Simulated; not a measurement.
# Phonons of ScS (Fm-3m) against volume, part 2 of 2

Aim: how the phonons of ScS (Fm-3m) shift with volume, and the thermal expansion that follows.

DFT PBEsol, scalar-relativistic, plane waves, PAW; PAW set soft_1.

So far, highest frequency on the path or at a solved wavevector (cm⁻¹): step 2 (the dispersion) 338.

The database entry behind the starting cell differs from later determinations by our own check (about 0.5 % short, Sc-poor sample), so it need not match the best structure at ambient conditions.

## 4. Phonons at the other volume, volume ratio 0.97

The phonons are repeated at this volume on the same k and q meshes.

File input.yaml:

```yaml
crystal:
  lattice:
    - [0.0, 2.5472624545, 2.5472624545]
    - [2.5472624545, 0.0, 2.5472624545]
    - [2.5472624545, 2.5472624545, 0.0]
  atoms:
    - { symbol: Sc, position: [0.5, 0.5, 0.5] }
    - { symbol: S, position: [0.0, 0.0, 0.0] }
kpoints:
  mp_grid: { grid: [16, 16, 16] }
hamiltonian:
  xc: pbesol
  pseudopotentials: { kind: paw, paw: { folder: soft_1 }, xc_functional: pbe }
scf:
  occupations: { method: methfessel_paxton, width: 0.2 }
output:
  eigenvalues: true
phonons:
  method: dfpt
  qmesh: [4, 4, 4]
  temperatures: { t_max: 1000, t_step: 50 }
  qpath:
    path:
      - [[0.0, 0.0, 0.0], [0.5, 0.0, 0.5], [0.625, 0.25, 0.625]]
      - [[0.375, 0.375, 0.75], [0.0, 0.0, 0.0], [0.5, 0.5, 0.5], [0.5, 0.25, 0.75], [0.5, 0.0, 0.5]]
    npoints: 10
```

The run is started by

```bash
> dft run input.yaml --threads 4 --pin off --max-ram 10240MiB --backend cpu --events-out ev --progress --plain --runs-dir out
```

Numbers of over 12 decimals in the logs are rounded to 6 here.

Log:

```text
[...]
Crystal: 2 atoms, lattice volume = 33.056 Å³
Basis set: ecut = 420 eV, 645 PW (Γ), exchange–correlation on 50×50×50 points (8 copies of the dense FFT grid, shifted against one another)
Bands: 13, of which v1, the nominal top of the filled ones, is band 9 counted from 1 (8 counted from 0)
Symmetry: 48 space group operations
k-points: 145 of 4096
[...]
SCF iter   1: F=—  HF=-3000.373273 eV  |F-HF|=—  |Δ(HF+E_count)|=         —  Δρ=3.10e-2  dr2=3.83e-1  ethr=3.10e-3  ⟨swp⟩=6.0  Hψ=24596  notcnv=0
[...]
SCF iter   8: F=-3000.271450 eV  HF=-3000.271450 eV  |F-HF|=4.55e-13  |Δ(HF+E_count)|=  5.05e-11  S|Δr|=    0.00e0  Δρ=3.78e-8  dr2=5.53e-13  ethr=1.00e-12  ⟨swp⟩=10.7  Hψ=12515  notcnv=0
SCF 1 converged in 8 iterations: F = -3000.271450 eV  dr2 = 5.53e-13
[...]
NSCF: frozen V_eff on 145 k-points
[...]
SCF converged after 8 iterations
[...]
Free energy (F): -3000.271450 eV
[...]
Internal energy: -3000.271665 eV  (E = F + TS)
E sigma→0 (E₀):  -3000.271504 eV
Entropy (-TS):   0.000215 eV (0.107 meV/atom)
Fermi energy:    12.860351 eV
[...]
--- Band table (eV; the first three rows and the last of 145) ---
  k-point 0: bands = [... 5 lower, 9.9433, 9.9433, 9.9433, 12.4789, 12.4789, 12.4789, 13.0325, 13.0325, ... 4 higher]
  k-point 1: bands = [... 5 lower, 9.6265, 9.7757, 9.7757, 12.5626, 12.5626, 12.5882, 13.2424, 13.2424, ... 4 higher]
  k-point 2: bands = [... 5 lower, 8.8897, 9.3904, 9.3904, 12.7629, 12.7629, 12.7870, 13.7986, 13.7986, ... 4 higher]
  k-point 144: bands = [... 5 lower, 6.9812, 6.9812, 7.3377, 13.7018, 13.7018, 14.9239, 15.3631, 15.4306, ... 4 higher]
[...]
ASR residual: 1.706e-5 → 0.000e0 eV/Å²; symmetrization residual: 2.086e-6 eV/Å²
  ASR residual per site (eV/Å²): 2.63e-7 1.71e-5
  Γ frequencies (cm⁻¹): 0.00 0.00 0.00 346.06 346.06 346.06
--- Phonons (arbitrary-q DFPT): 8 irreducible q on the 4×4×4 mesh ---
[...]
interpolated dispersion: 62 rows × 6 modes
[...]
```

It took 6.2 min on 4 threads of Intel Xeon Platinum 8259CL at 2.50GHz (Skylake/Cascade Lake), shared host; peak memory 4.7 GiB.

This step gave:

```yaml
sum_rule_residual_before_enforcement: 1.71e-5 eV/Å²
highest_frequency_on_the_path_or_at_a_solved_wavevector: 359.1 cm⁻¹
mean_frequency: 240.6 cm⁻¹
debye_temperature_second_moment: 481 K
logarithmic_mean_frequency: 219.2 cm⁻¹
highest_optical_mode_at_the_zone_centre_no_lo_to_term: 346.1 cm⁻¹
lowest_optical_zone_centre_mode: 346.1 cm⁻¹
lowest_mode_on_the_q_mesh_acoustic_modes_at_gamma_apart: 92.05 cm⁻¹
zero_point_energy_per_atom: 44.75 meV
heat_capacity_at_300_k: 22.06 J/(mol atoms K)
vibrational_entropy_at_300_k: 25.22 J/(mol atoms K)
edges_of_the_widest_gap_between_branches_on_path_and_mesh: 202.5, 298.5 cm⁻¹
```

Frequencies (cm⁻¹) solved at each irreducible wavevector; negative means imaginary. Frequencies by wavevector, by row:

```tsv
q in reciprocal lattice units	star	mode 1	mode 2	mode 3	mode 4	mode 5	mode 6
0 0 0	1	0	0	0	346.1	346.1	346.1
0 0 0.25	8	134.2	134.2	166.5	334.9	334.9	339.2
0 0 -0.5	4	110.5	202.5	202.5	298.5	298.5	336.8
0 0.25 0.25	6	92	92	197.3	314.9	347.9	347.9
0 0.25 -0.5	24	130.8	158.6	166.1	332.6	334.1	343
0 0.25 -0.25	12	120.1	167.4	193	301.2	323.2	348.4
0 -0.5 -0.5	3	117.6	117.6	127.1	346.6	346.6	359.1
0.25 -0.5 -0.25	6	130.7	130.7	167.8	308.4	351.5	351.5
```

The highest optical mode at the zone centre (no LO-TO term) is 346.1 cm⁻¹, +19.9 cm⁻¹ against the base run.

## 5. Relaxing at another volume, volume ratio 1.03

The volume is scaled by 1.03 and held; symmetry leaves nothing to relax, so this is a single point. The modes can then be followed against volume.

input.yaml, the sections that differ from step 4:

```yaml
crystal:
  lattice:
    - [0.0, 2.5987361702, 2.5987361702]
    - [2.5987361702, 0.0, 2.5987361702]
    - [2.5987361702, 2.5987361702, 0.0]
  atoms:
    - { symbol: Sc, position: [0.5, 0.5, 0.5] }
    - { symbol: S, position: [0.0, 0.0, 0.0] }
output:
  forces: true
  stress: true
  eigenvalues: true
# kpoints, hamiltonian, scf: as in step 4
# phonons: removed
```

Log:

```text
[...]
Crystal: 2 atoms, lattice volume = 35.101 Å³
Basis set: ecut = 420 eV, 701 PW (Γ), exchange–correlation on 50×50×50 points (8 copies of the dense FFT grid, shifted against one another)
Bands: 13, of which v1, the nominal top of the filled ones, is band 9 counted from 1 (8 counted from 0)
Symmetry: 48 space group operations
[...]
k-points: 145 of 4096
[...]
k-point 0: bands = [... 5 lower, 9.0643, 9.0643, 9.0643, 11.7012, 11.7012, 11.7012, 12.2026, 12.2026, ... 4 higher]
  k-point 1: bands = [... 5 lower, 8.7687, 8.9197, 8.9197, 11.7767, 11.7767, 11.7933, 12.3875, 12.3875, ... 4 higher]
  k-point 2: bands = [... 5 lower, 8.0754, 8.5790, 8.5790, 11.9604, 11.9604, 11.9618, 12.8852, 12.8852, ... 4 higher]
  k-point 144: bands = [... 5 lower, 6.2848, 6.2848, 6.6464, 12.7993, 12.7993, 13.9135, 14.3089, 14.3299, ... 4 higher]
[key lines of the parts left out:]
SCF converged after 7 iterations
Free energy (F): -3000.272612 eV
Fermi energy:    12.034889 eV
P = ⅓ Tr σ = -3.0602 GPa (-30.602 kbar)
```

The job ended after 1.9 s (4 threads; peak memory 0.43 GiB; 6.5 s of CPU time).

This step gave:

```yaml
pressure: -3.060 GPa
volume_per_atom: 17.55 Å³
```

The run ends at a pressure of -3.06 GPa.

## 6. Phonons at the other volume, volume ratio 1.03

The phonons are repeated at this volume on the same k and q meshes.

input.yaml, as its differences from that of step 5:

```diff
@@ -16,4 +16,11 @@
 output:
-  forces: true
-  stress: true
   eigenvalues: true
+phonons:
+  method: dfpt
+  qmesh: [4, 4, 4]
+  temperatures: { t_max: 1000, t_step: 50 }
+  qpath:
+    path:
+      - [[0.0, 0.0, 0.0], [0.5, 0.0, 0.5], [0.625, 0.25, 0.625]]
+      - [[0.375, 0.375, 0.75], [0.0, 0.0, 0.0], [0.5, 0.5, 0.5], [0.5, 0.25, 0.75], [0.5, 0.0, 0.5]]
+    npoints: 10
```

Log:

```text
[...]
Crystal: 2 atoms, lattice volume = 35.101 Å³
Basis set: ecut = 420 eV, 701 PW (Γ), exchange–correlation on 50×50×50 points (8 copies of the dense FFT grid, shifted against one another)
Bands: 13, of which v1, the nominal top of the filled ones, is band 9 counted from 1 (8 counted from 0)
Symmetry: 48 space group operations
k-points: 145 of 4096
[...]
k-point 144: bands = [... 5 lower, 6.2848, 6.2848, 6.6464, 12.7993, 12.7993, 13.9135, 14.3089, 14.3299, ... 4 higher]
[...]
ASR residual: 9.423e-5 → 0.000e0 eV/Å²; symmetrization residual: 1.795e-6 eV/Å²
  ASR residual per site (eV/Å²): 8.41e-5 9.42e-5
  Γ frequencies (cm⁻¹): 0.00 0.00 0.00 307.04 307.04 307.04
--- Phonons (arbitrary-q DFPT): 8 irreducible q on the 4×4×4 mesh ---
[...]
interpolated dispersion: 62 rows × 6 modes
[...]
[key lines of the parts left out:]
SCF converged after 8 iterations
Free energy (F): -3000.272612 eV
Fermi energy:    12.034896 eV
```

The job ended after 6.5 min (4 threads; peak memory 4.9 GiB; 25 min of CPU time).

This step gave:

- sum-rule residual before enforcement: 9.42e-5 eV/Å²
- highest frequency on the path or at a solved wavevector: 317.5 cm⁻¹
- mean frequency: 214.9 cm⁻¹
- Debye temperature (second moment): 429 K
- logarithmic mean frequency: 196.1 cm⁻¹
- highest optical mode at the zone centre (no LO-TO term): 307.0 cm⁻¹
- lowest optical zone-centre mode: 307.0 cm⁻¹
- lowest mode on the q mesh (acoustic modes at Γ apart): 60.07 cm⁻¹
- zero-point energy per atom: 39.96 meV
- heat capacity at 300 K: 22.60 J/(mol atoms K)
- vibrational entropy at 300 K: 27.69 J/(mol atoms K)
- edges of the widest gap between branches, on path and mesh: 177.1, 269.7 cm⁻¹

The highest optical mode at the zone centre (no LO-TO term) is 307.0 cm⁻¹, -19.1 cm⁻¹ against the base run.

## 7. Grüneisen parameters

The Grüneisen parameter of a mode is minus the logarithmic change of its frequency with volume, −d ln ω / d ln V; weighted by heat capacity it gives the expansion.

Numbers from this step:

* bulk modulus: 110.8 GPa

The phonon branches at the labelled points (cm⁻¹):

```tsv
point	branch 1	branch 2	branch 3	branch 4	branch 5	branch 6
Γ	0	0	0	326	326	326
halfway	91	91	183	300	327	327
X	116	116	124	326	326	338
halfway	119	126	133	323	324	336
U	112	147	152	314	318	332
jump to K	112	147	152	314	318	332
halfway	108	159	168	298	308	330
Γ	0	0	0	326	326	326
halfway	126	126	158	317	317	321
L	87	190	190	284	284	322
halfway	119	150	176	295	314	324
W	129	129	153	294	330	330
halfway	116	136	136	312	329	335
X	116	116	124	326	326	338
```

The same for volume x 0.97:

```tsv
point	branch 1	branch 2	branch 3	branch 4	branch 5	branch 6
Γ	0	0	0	346	346	346
X	118	118	127	347	347	359
U	114	154	160	332	337	353
K	114	154	160	332	337	353
Γ	0	0	0	346	346	346
L	110	202	202	298	298	337
W	131	131	168	308	352	352
X	118	118	127	347	347	359
```

The same for volume x 1.03:

```tsv
point	branch 1	branch 2	branch 3	branch 4	branch 5	branch 6
Γ	0	0	0	307	307	307
X	114	114	121	306	306	318
U	110	140	144	296	300	312
K	110	140	144	296	300	312
Γ	0	0	0	307	307	307
L	60	177	177	270	270	307
W	126	126	138	280	310	310
X	114	114	121	306	306	318
```

The first set of phonon branches as a text plot (rows in cm⁻¹):

```
    352 |
    337 |         *********     ****                     ********
    322 |***********************  ***********************     ***
    307 |   *****         ********           **      **     **
    292 |                   *****              ** **********
    277 |                                        *
    262 |
    247 |
    232 |
    217 |
    202 |
    187 |      *                                ******
    172 |    ** *           *****              *    * ***
    157 |                ***   ***          ***      **  ***
    142 |   *    *      *** ***   **       * **        **   **
    127 |         *******        *          *  *       *****  ***
    112 |  *    *****************         *         ***     *** *
     97 |      *                 ****      *    * **
     82 |    **                          **      *
     67 |                         ***
     52 | * *                       **   *
     37 |  *                         *  *
     22 | *                          *  *
      7 |*                            **
         Γ           X  U|K            Γ         L        W     X
```

Mode Grueneisen parameter -dln(w)/dln(V), modes matched by rank; at Γ the acoustic branches take the value of a neighbouring point of the path. Mode grüneisen parameters along the path, in :

```tsv
point	branch 1	branch 2	branch 3	branch 4	branch 5	branch 6
Γ	0.07	0.07	2.04	2.00	2.00	2.00
halfway	0.27	0.27	2.62	1.63	2.05	2.05
X	0.53	0.53	0.81	2.08	2.08	2.05
halfway	0.73	0.97	0.98	2.04	2.04	2.06
U	0.57	1.68	1.78	1.92	1.90	2.08
jump to K	0.57	1.68	1.78	1.92	1.90	2.08
halfway	0.26	2.45	2.46	1.76	1.68	2.05
Γ	0.07	2.40	1.49	2.00	2.00	2.00
halfway	2.00	2.00	1.65	1.87	1.87	1.86
L	10.15	2.23	2.23	1.69	1.69	1.53
halfway	2.59	1.70	2.45	1.68	1.96	1.81
W	0.54	0.54	3.23	1.64	2.09	2.09
halfway	0.69	1.35	1.17	1.92	2.08	2.07
X	0.53	0.53	0.81	2.08	2.08	2.05
```

The mode Grüneisen parameters as a text plot (rows in , shown from 0.1 to 5.8 only):

```
   5.65 |
   5.41 |
   5.18 |                                           *
   4.94 |
   4.70 |
   4.46 |                                      *
   4.23 |
   3.99 |
   3.75 |                                            *
   3.51 |                    **
   3.28 |                                                ***
   3.04 |                   *  *              *
   2.80 |                                               *
   2.56 |      **              **                     **
   2.33 |   ***  *         ****  *******        ******      *
   2.09 |********************************* *****   **  **********
   1.85 | ***    ***     ****   *****    *******   *****    **
   1.61 |    **** **     ** ***** ***       * ************** *
   1.38 |               *            ***  **           *      *
   1.14 |           *                   **              *    *
   0.90 |            ***                                    * **
   0.66 |             *****                              * ******
   0.43 |       ******     ****                           *     *
   0.19 |*** ***               *********
         Γ           X  U|K            Γ         L        W     X
```

(dS/dlnV)/C_V. Thermodynamic Grueneisen parameter against temperature:

```tsv
temperature (K)	thermodynamic Grueneisen parameter
50	1.70
100	1.80
150	1.83
200	1.84
250	1.84
300	1.84
350	1.84
400	1.84
450	1.85
500	1.85
550	1.85
600	1.85
650	1.85
700	1.85
750	1.85
800	1.85
850	1.85
900	1.85
950	1.85
1000	1.85
```

Gamma C_V/(B V) at the static volume. The volume expansion by temperature:

```tsv
temperature (K)	volume expansion (1e-6/K)
50	6.08
100	18.7
150	27.1
200	31.8
250	34.6
300	36.2
350	37.3
400	38
450	38.5
500	38.9
550	39.2
600	39.4
650	39.5
700	39.7
750	39.8
800	39.9
850	40.0
900	40.0
950	40.1
1000	40.1
```

## 8. Summary of results

| Property | Result |
| --- | --- |
| bulk modulus | 111 GPa |
| thermodynamic Grüneisen parameter at 300 K | 1.843 |
| volume expansion at 300 K, estimated | 36.21 × 10⁻⁶ K⁻¹ |

By this estimate the volume grows by 36.2 × 10⁻⁶ per kelvin at 300 K. The highest optical mode at Γ goes from 346 to 307 cm⁻¹ as the cell grows, a Grüneisen parameter of 1.99. Mode parameters on the path run from 0.06 to 10, with a median of 1.9. Branches are matched by rank, so values near crossings are rough. The expansion is the Grüneisen estimate at the static volume, with the static bulk modulus. With no gap, or one that is small against the smearing, the frequencies hang on the k mesh and the smearing, most of all near Kohn anomalies. The phonon runs are without spin polarisation, although the cell has an odd electron count. The PAW files were made for PBE and serve the other functionals too.

[Logs are printed without paths, hosts, clocks, repeated set-up lines and the standing remarks that a program may print on its own settings, such as how far it seeks lower states.]

[Hosts, paths, dates, database ids (printed as entryN), source tags and the programs' standing remarks are cut or masked in the printed files.]
